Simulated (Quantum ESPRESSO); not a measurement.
# Monolayer InSe: surface electronic structure, part 6 of 6

Aim: the bands that angle-resolved photoemission would see on monolayer InSe, and the vacuum level.

From the literature, measured:
- Spin–orbit splitting, v1 (±3/2) to v1 (±1/2) splitting at Gamma: 400 meV (micro-ARPES; exfoliated monolayer under graphene; 100 K; Graphene-covered monolayer; splitting between valence subbands, may include more than pure spin-orbit coupling; large uncertainty). “Indirect to direct gap crossover in two-dimensional InSe revealed by ARPES”, 2019, arxiv:1901.06943.

Quantum ESPRESSO 7.5; DFT, PBEsol, plane waves, ultrasoft GBRV pseudopotentials, scalar-relativistic (the session's first sound run).

So far. Step 2 (The crystal that the slab is cut from): At this level the gap is 0.32 eV on the k-mesh of the self-consistent run, which can miss the band edges.

### Step 9. With spin–orbit coupling

Level of this step: DFT, PBEsol, plane waves, norm-conserving PseudoDojo pseudopotentials, with spin-orbit coupling (Quantum ESPRESSO).

The bands are solved at chosen points on the fixed potential.

File bands.in:

```
&control
  calculation = 'bands'
  prefix = 'pes'
  outdir = './tmp'
  pseudo_dir = './pp'
  verbosity = 'high'
/
&system
  ibrav = 0
  nat = 4
  ntyp = 2
  ecutwfc = 86.0
  ecutrho = 344.0
  occupations = 'smearing'
  nbnd = 74
  smearing = 'fd'
  degauss = 0.00147
  noncolin = .true.
  lspinorb = .true.
/
&electrons
  conv_thr = 2.4e-08
  mixing_beta = 0.3
  electron_maxstep = 120
  mixing_mode = 'local-TF'
  diago_full_acc = .true.
/
ATOMIC_SPECIES
Se 78.9710 Se.upf
In 114.8180 In.upf
CELL_PARAMETERS angstrom
 3.999999720 0.000000000 0.000000000
 -1.999999860 3.464099750 0.000000000
 0.000000000 0.000000000 20.357710560
ATOMIC_POSITIONS crystal
Se 0.333333330 0.666666670 0.630373120
In 0.666666670 0.333333330 0.567715500
In 0.666666670 0.333333330 0.432348150
Se 0.333333330 0.666666670 0.369729060
K_POINTS crystal
61
 0.33333333 0.33333333 0.00000000 1
 0.31666667 0.31666667 0.00000000 1
 0.30000000 0.30000000 0.00000000 1
 0.28333333 0.28333333 0.00000000 1
 0.26666667 0.26666667 0.00000000 1
 0.25000000 0.25000000 0.00000000 1
 ! [... 53 more points ...]
 0.34166667 0.31666667 0.00000000 1
 0.33333333 0.33333333 0.00000000 1
```

Command:

```
$ OMP_NUM_THREADS=1 mpirun -n 4 pw.x -nk 4 -in bands.in > bands.out
```

What it wrote:

```text
[banner, memory and clock lines left out]
Program PWSCF v.7.5 starts

          URL

     Atomic positions and unit cell read from directory:
     ./tmp/pes.save/

     Message from routine setup:
     using ibrav=0 with symmetry is DISCOURAGED, use correct ibrav instead

     G-vector sticks info

     bravais-lattice index     =            0
     lattice parameter (alat)  =       7.5589  a.u.
     unit-cell volume          =    1903.6008 (a.u.)^3
     number of atoms/cell      =            4
     number of atomic types    =            2
     number of electrons       =        58.00
     number of Kohn-Sham states=           74
     kinetic-energy cutoff     =      86.0000  Ry
     charge density cutoff     =     344.0000  Ry
     Exchange-correlation= PBESOL
                           (   1   4  10   8   0   0   0)
     Non magnetic calculation with spin-orbit

     celldm(1)=   7.558904  celldm(2)=   0.000000  celldm(3)=   0.000000
     celldm(4)=   0.000000  celldm(5)=   0.000000  celldm(6)=   0.000000

     crystal axes: (cart. coord. in units of alat)
               a(1) = (   1.000000   0.000000   0.000000 )
               a(2) = (  -0.500000   0.866025   0.000000 )
               a(3) = (   0.000000   0.000000   5.089428 )

     reciprocal axes: (cart. coord. in units 2 pi/alat)
               b(1) = (  1.000000  0.577351 -0.000000 )
               b(2) = (  0.000000  1.154701  0.000000 )
               b(3) = (  0.000000 -0.000000  0.196486 )

     PseudoPot. # 1 for Se read from file:
     ./pp/Se.upf
     Pseudo is Norm-conserving + core correction, Zval = 16.0
     Generated using ONCVPSP code by D. R. Hamann
     Using radial grid of 1214 points, 10 beta functions with:
                l(1) =   0
                l(2) =   0
                l(3) =   1
                l(4) =   1
                l(5) =   1
                l(6) =   1
                l(7) =   2
                l(8) =   2
                l(9) =   2
               l(10) =   2

     PseudoPot. # 2 for In read from file:
     ./pp/In.upf
     Pseudo is Norm-conserving + core correction, Zval = 13.0
     Generated using ONCVPSP code by D. R. Hamann
     Using radial grid of 1986 points, 10 beta functions with:
                l(1) =   0
                l(2) =   0
                l(3) =   1
                l(4) =   1
                l(5) =   1
                l(6) =   1
                l(7) =   2
                l(8) =   2
                l(9) =   2
               l(10) =   2

     atomic species   valence    mass     pseudopotential
     Se               16.00    78.97100     Se( 1.00)
     In               13.00   114.81800     In( 1.00)

      6 Sym. Ops. (no inversion) found

                                    s                        frac. trans.

      isym =  1     identity

 cryst.   s( 1) = (     1          0          0      )
                  (     0          1          0      )
                  (     0          0          1      )

 cart.    s( 1) = (  1.0000000  0.0000000  0.0000000 )
                  (  0.0000000  1.0000000  0.0000000 )
                  (  0.0000000  0.0000000  1.0000000 )

      isym =  2     120 deg rotation - cryst. axis [0,0,1]

 cryst.   s( 2) = (     0          1          0      )
                  (    -1         -1          0      )
                  (     0          0          1      )

 cart.    s( 2) = ( -0.5000000 -0.8660258  0.0000000 )
                  (  0.8660250 -0.5000000  0.0000000 )
                  (  0.0000000  0.0000000  1.0000000 )

      isym =  3     120 deg rotation - cryst. axis [0,0,-1]

 cryst.   s( 3) = (    -1         -1          0      )
                  (     1          0          0      )
                  (     0          0          1      )

 cart.    s( 3) = ( -0.5000000  0.8660258  0.0000000 )
                  ( -0.8660250 -0.5000000  0.0000000 )
                  (  0.0000000  0.0000000  1.0000000 )

      isym =  4     inv. 180 deg rotation - cart. axis [1,0,0]

 cryst.   s( 4) = (    -1          0          0      )
                  (     1          1          0      )
                  (     0          0          1      )

 cart.    s( 4) = ( -1.0000000  0.0000000  0.0000000 )
                  (  0.0000000  1.0000000  0.0000000 )
                  (  0.0000000  0.0000000  1.0000000 )

      isym =  5     inv. 180 deg rotation - cryst. axis [0,1,0]

 cryst.   s( 5) = (     1          1          0      )
                  (     0         -1          0      )
                  (     0          0          1      )

 cart.    s( 5) = (  0.5000000  0.8660258  0.0000000 )
                  (  0.8660250 -0.5000000  0.0000000 )
                  (  0.0000000  0.0000000  1.0000000 )

      isym =  6     inv. 180 deg rotation - cryst. axis [1,1,0]

 cryst.   s( 6) = (     0         -1          0      )
                  (    -1          0          0      )
                  (     0          0          1      )

 cart.    s( 6) = (  0.5000000 -0.8660258  0.0000000 )
                  ( -0.8660250 -0.5000000  0.0000000 )
                  (  0.0000000  0.0000000  1.0000000 )

   Cartesian axes

     site n.     atom                  positions (alat units)
         1        Se     tau(   1) = (  -0.0000000   0.5773500   3.2082386  )
         2        In     tau(   2) = (   0.5000000   0.2886750   2.8893472  )
         3        In     tau(   3) = (   0.5000000   0.2886750   2.2004048  )
         4        Se     tau(   4) = (  -0.0000000   0.5773500   1.8817094  )

   Crystallographic axes

     site n.     atom                  positions (cryst. coord.)
         1        Se     tau(   1) = (  0.3333333  0.6666667  0.6303731  )
         2        In     tau(   2) = (  0.6666667  0.3333333  0.5677155  )
         3        In     tau(   3) = (  0.6666667  0.3333333  0.4323481  )
         4        Se     tau(   4) = (  0.3333333  0.6666667  0.3697291  )

     number of k points=    61  Fermi-Dirac smearing, width (Ry)=  0.0015
                       cart. coord. in units 2pi/alat
        k(    1) = (   0.3333333   0.5773505   0.0000000), wk =   0.0163934
        k(    2) = (   0.3166667   0.5484830   0.0000000), wk =   0.0163934
        k(    3) = (   0.3000000   0.5196155   0.0000000), wk =   0.0163934
        k(    4) = (   0.2833333   0.4907480   0.0000000), wk =   0.0163934
        k(    5) = (   0.2666667   0.4618804   0.0000000), wk =   0.0163934
        k(    6) = (   0.2500000   0.4330129   0.0000000), wk =   0.0163934
        k(    7) = (   0.2333333   0.4041454   0.0000000), wk =   0.0163934
        k(    8) = (   0.2166667   0.3752779   0.0000000), wk =   0.0163934
        k(    9) = (   0.2000000   0.3464103   0.0000000), wk =   0.0163934
        k(   10) = (   0.1833333   0.3175428   0.0000000), wk =   0.0163934
        k(   11) = (   0.1666667   0.2886753   0.0000000), wk =   0.0163934
        k(   12) = (   0.1500000   0.2598077   0.0000000), wk =   0.0163934
        k(   13) = (   0.1333333   0.2309402   0.0000000), wk =   0.0163934
        k(   14) = (   0.1166667   0.2020727   0.0000000), wk =   0.0163934
        k(   15) = (   0.1000000   0.1732052   0.0000000), wk =   0.0163934
        k(   16) = (   0.0833333   0.1443376   0.0000000), wk =   0.0163934
[...]
cryst. coord.
[...]
k(   54) = (   0.3916667   0.2166667   0.0000000), wk =   0.0163934
        k(   55) = (   0.3833333   0.2333333   0.0000000), wk =   0.0163934
        k(   56) = (   0.3750000   0.2500000   0.0000000), wk =   0.0163934
        k(   57) = (   0.3666667   0.2666667   0.0000000), wk =   0.0163934
        k(   58) = (   0.3583333   0.2833333   0.0000000), wk =   0.0163934
        k(   59) = (   0.3500000   0.3000000   0.0000000), wk =   0.0163934
        k(   60) = (   0.3416667   0.3166667   0.0000000), wk =   0.0163934
        k(   61) = (   0.3333333   0.3333333   0.0000000), wk =   0.0163934

     Dense  grid:   205187 G-vectors     FFT dimensions: (  45,  45, 240)

     Dynamical RAM for                 wfc:      57.90 MB

     Dynamical RAM for     wfc (w. buffer):      57.90 MB

     Dynamical RAM for           str. fact:       6.26 MB

     Dynamical RAM for           local pot:       0.00 MB

     Dynamical RAM for          nlocal pot:      53.20 MB

     Dynamical RAM for                qrad:       7.80 MB

     Dynamical RAM for          rho,v,vnew:      82.07 MB

     Dynamical RAM for           G-vectors:      13.31 MB

     Dynamical RAM for          h,s,v(r/c):       1.00 MB

     Dynamical RAM for          <psi|beta>:       0.31 MB

     Dynamical RAM for                 psi:     115.79 MB

     Dynamical RAM for                hpsi:     115.79 MB

     Dynamical RAM for      wfcinit/wfcrot:      86.97 MB

     The potential is recalculated from file :
     ./tmp/pes.save/charge-density

     Starting wfcs are   72 randomized atomic wfcs +    2 random wfcs

     Band Structure Calculation
     Davidson diagonalization with overlap

     Computing kpt #:     1  of    16 on this pool

     Computing kpt #:     2  of    16 on this pool

     Computing kpt #:     3  of    16 on this pool

     Computing kpt #:     4  of    16 on this pool

     Computing kpt #:     5  of    16 on this pool

     Computing kpt #:     6  of    16 on this pool

     Computing kpt #:     7  of    16 on this pool

     Computing kpt #:     8  of    16 on this pool

     Computing kpt #:     9  of    16 on this pool

     Computing kpt #:    10  of    16 on this pool

     Computing kpt #:    11  of    16 on this pool

     Computing kpt #:    12  of    16 on this pool

     Computing kpt #:    13  of    16 on this pool

     Computing kpt #:    14  of    16 on this pool

     Computing kpt #:    15  of    16 on this pool

     Computing kpt #:    16  of    16 on this pool

     ethr =  4.14E-11,  avg # of iterations = 72.3

     End of band structure calculation

          k = 0.3333 0.5774 0.0000 ( 25647 PWs)   bands (ev):

   -47.9858 -47.9858 -47.9839 -47.9839 -47.9393 -47.9393 -47.9376 -47.9376
   -47.1011 -47.1011 -47.0991 -47.0991 -47.0614 -47.0614 -47.0596 -47.0596
   -47.0412 -47.0412 -47.0395 -47.0395 -15.1290 -15.1086 -15.1080 -15.0940
   -15.0254 -14.9471 -14.9154 -14.9062 -14.4608 -14.2919 -14.2897 -14.2877
   -14.1735 -14.0779 -14.0584 -14.0584 -14.0168 -14.0107 -13.8968 -13.8866
   -11.9877 -11.9614 -11.9051 -11.8938  -6.2626  -6.1990  -5.4926  -5.3898
    -3.9548  -3.9102  -3.6342  -3.5526  -2.5422  -2.4694  -2.0422  -1.9858
    -1.8841  -1.7917   1.7814   1.8019   2.4512   2.5894   3.2872   3.3847
     4.2922   4.3876   5.6963   5.8527   6.7595   6.8834   6.9677   7.0077
     7.3572   7.3719

          k = 0.3167 0.5485 0.0000 ( 25659 PWs)   bands (ev):

   -47.9858 -47.9858 -47.9839 -47.9839 -47.9393 -47.9393 -47.9376 -47.9376
   -47.1011 -47.1011 -47.0991 -47.0991 -47.0614 -47.0614 -47.0596 -47.0596
   -47.0412 -47.0412 -47.0395 -47.0395 -15.1292 -15.1082 -15.1070 -15.0937
   -15.0252 -14.9470 -14.9161 -14.9065 -14.4597 -14.2922 -14.2892 -14.2871
   -14.1736 -14.0773 -14.0600 -14.0579 -14.0169 -14.0102 -13.8969 -13.8867
   -11.9940 -11.9677 -11.9109 -11.8996  -6.2629  -6.2008  -5.4915  -5.3909
    -3.9308  -3.8873  -3.6081  -3.5286  -2.5677  -2.5019  -2.0452  -1.9911
[...]
7.3278   7.3442

          k = 0.3000 0.5196 0.0000 ( 25669 PWs)   bands (ev):

[...]
7.2611   7.2766

          k = 0.2833 0.4907 0.0000 ( 25663 PWs)   bands (ev):

[...]
7.1777   7.1887

          k = 0.2667 0.4619 0.0000 ( 25671 PWs)   bands (ev):

[...]
7.0764   7.0829

          k = 0.2500 0.4330 0.0000 ( 25659 PWs)   bands (ev):

[...]
6.9433   6.9474

          k = 0.2333 0.4041 0.0000 ( 25647 PWs)   bands (ev):

[...]
6.7810   6.8402

          k = 0.2167 0.3753 0.0000 ( 25645 PWs)   bands (ev):

[...]
6.7169   6.7752

          k = 0.2000 0.3464 0.0000 ( 25651 PWs)   bands (ev):

[...]
6.6346   6.6527

          k = 0.1833 0.3175 0.0000 ( 25631 PWs)   bands (ev):

[...]
6.4311   6.4712

          k = 0.1667 0.2887 0.0000 ( 25615 PWs)   bands (ev):

[...]
6.2153   6.2589

          k = 0.1500 0.2598 0.0000 ( 25615 PWs)   bands (ev):

[...]
6.0178   6.0652

          k = 0.1333 0.2309 0.0000 ( 25611 PWs)   bands (ev):

[...]
5.8410   5.8942

          k = 0.1167 0.2021 0.0000 ( 25603 PWs)   bands (ev):

[...]
5.6874   5.7516

          k = 0.1000 0.1732 0.0000 ( 25591 PWs)   bands (ev):

[...]
5.5823   5.6576

          k = 0.0833 0.1443 0.0000 ( 25583 PWs)   bands (ev):

[...]
5.6237   5.6496

[...]
k = 0.4583 0.3608 0.0000 ( 25650 PWs)   bands (ev):

[...]
7.3870   7.4281

          k = 0.4500 0.3753 0.0000 ( 25648 PWs)   bands (ev):

[...]
7.4093   7.4498

          k = 0.4417 0.3897 0.0000 ( 25666 PWs)   bands (ev):

[...]
7.4304   7.4704

          k = 0.4333 0.4041 0.0000 ( 25666 PWs)   bands (ev):

[...]
7.4494   7.4889

          k = 0.4250 0.4186 0.0000 ( 25660 PWs)   bands (ev):

[...]
7.4640   7.5027

          k = 0.4167 0.4330 0.0000 ( 25661 PWs)   bands (ev):

[...]
7.4711   7.5086

          k = 0.4083 0.4474 0.0000 ( 25657 PWs)   bands (ev):

[...]
7.4675   7.5033

          k = 0.4000 0.4619 0.0000 ( 25629 PWs)   bands (ev):

[...]
-47.1011 -47.1011 -47.0991 -47.0991 -47.0614 -47.0614 -47.0596 -47.0596
   -47.0413 -47.0412 -47.0395 -47.0395 -15.1294 -15.1038 -15.0981 -15.0936
   -15.0208 -14.9461 -14.9282 -14.9116 -14.4419 -14.3029 -14.2810 -14.2732
   -14.1769 -14.0808 -14.0668 -14.0546 -14.0182 -14.0041 -13.8969 -13.8881
   -12.0532 -12.0300 -11.9663 -11.9561  -6.3074  -6.2625  -5.5380  -5.4676
    -3.6204  -3.5930  -3.2089  -3.1616  -2.6947  -2.6566  -2.0883  -2.0399
    -1.7414  -1.6816   1.9245   1.9261   2.2808   2.3876   3.4181   3.5131
     4.2788   4.3231   4.8578   4.9420   5.8871   5.9366   7.0273   7.0300
     7.4508   7.4849

[... further rows ...]
```

The job ended after 17 min (4 MPI ranks of Intel Xeon Platinum 8488C (Sapphire Rapids), shared host; 66 min of CPU time).

This step gave:

```
gap on the path              : 1.592 eV
least direct gap on the path : 1.635 eV
valence top on path          : 0.0102 eV
```

Electronic bands along the path, in eV, zero at the valence-band maximum; v1 is the highest filled band, c1 the lowest empty one:

| point | v4 | v3 | v2 | v1 | c1 | c2 | c3 | c4 |
| --- | --- | --- | --- | --- | --- | --- | --- | --- |
| K | -1.35 | -1.30 | -1.20 | -1.10 | 2.47 | 2.49 | 3.14 | 3.28 |
| halfway | -1.46 | -1.42 | -0.16 | -0.14 | 3.08 | 3.18 | 3.27 | 3.30 |
| Γ | -0.28 | -0.28 | -0.03 | -0.03 | 1.60 | 1.60 | 2.74 | 2.74 |
| halfway | -0.98 | -0.98 | -0.09 | -0.09 | 2.80 | 2.80 | 2.83 | 2.83 |
| M | -1.43 | -1.43 | -0.97 | -0.97 | 2.22 | 2.22 | 2.36 | 2.36 |
| halfway | -1.42 | -1.37 | -1.03 | -0.98 | 2.60 | 2.61 | 2.87 | 2.96 |
| K | -1.35 | -1.30 | -1.20 | -1.10 | 2.47 | 2.49 | 3.14 | 3.28 |

The path shows an indirect gap of 1.59 eV (valence top between K and Γ, conduction bottom at Γ). The least direct gap is 1.64 eV.

### Step 10. Outcome

```json
{
 "ionisation potential": "5.99 eV",
 "electron affinity (Kohn–Sham)": "4.38 eV"
}
```

**Reading.** The valence top of monolayer InSe lies 5.99 eV below the vacuum and the lowest empty level 4.38 eV without spin–orbit coupling (5.97 and 4.37 eV with it). The gap on the path is indirect, from a point between K and Γ to Γ; with spin–orbit coupling it is indirect, from a point between K and Γ to Γ, 1.59 eV. The scalar-relativistic gap is 1.28 eV wider than in the crystal as given, the usual direction, since the bands that disperse along the stacking narrow in few sheets; relaxation of the sheet may add to it. No difference from the measured values is worked out, since they weren't matched one to one with these outputs. The affinity uses the Kohn–Sham gap, which is too small, so the true affinity is lower and the true ionisation potential usually higher.

[Logs are printed without paths, hosts, clocks, repeated set-up lines and the standing remarks that a program may print on its own settings, such as how far it seeks lower states.]

[Hosts, paths, dates, database ids (printed as entryN), source tags and the programs' standing remarks are cut or masked in the printed files.]

[Maps of the electrostatic potential energy from the unnamed code leave out the sawtooth potential of an applied field or a dipole correction, so their vacuum need not be flat; work functions include it.]
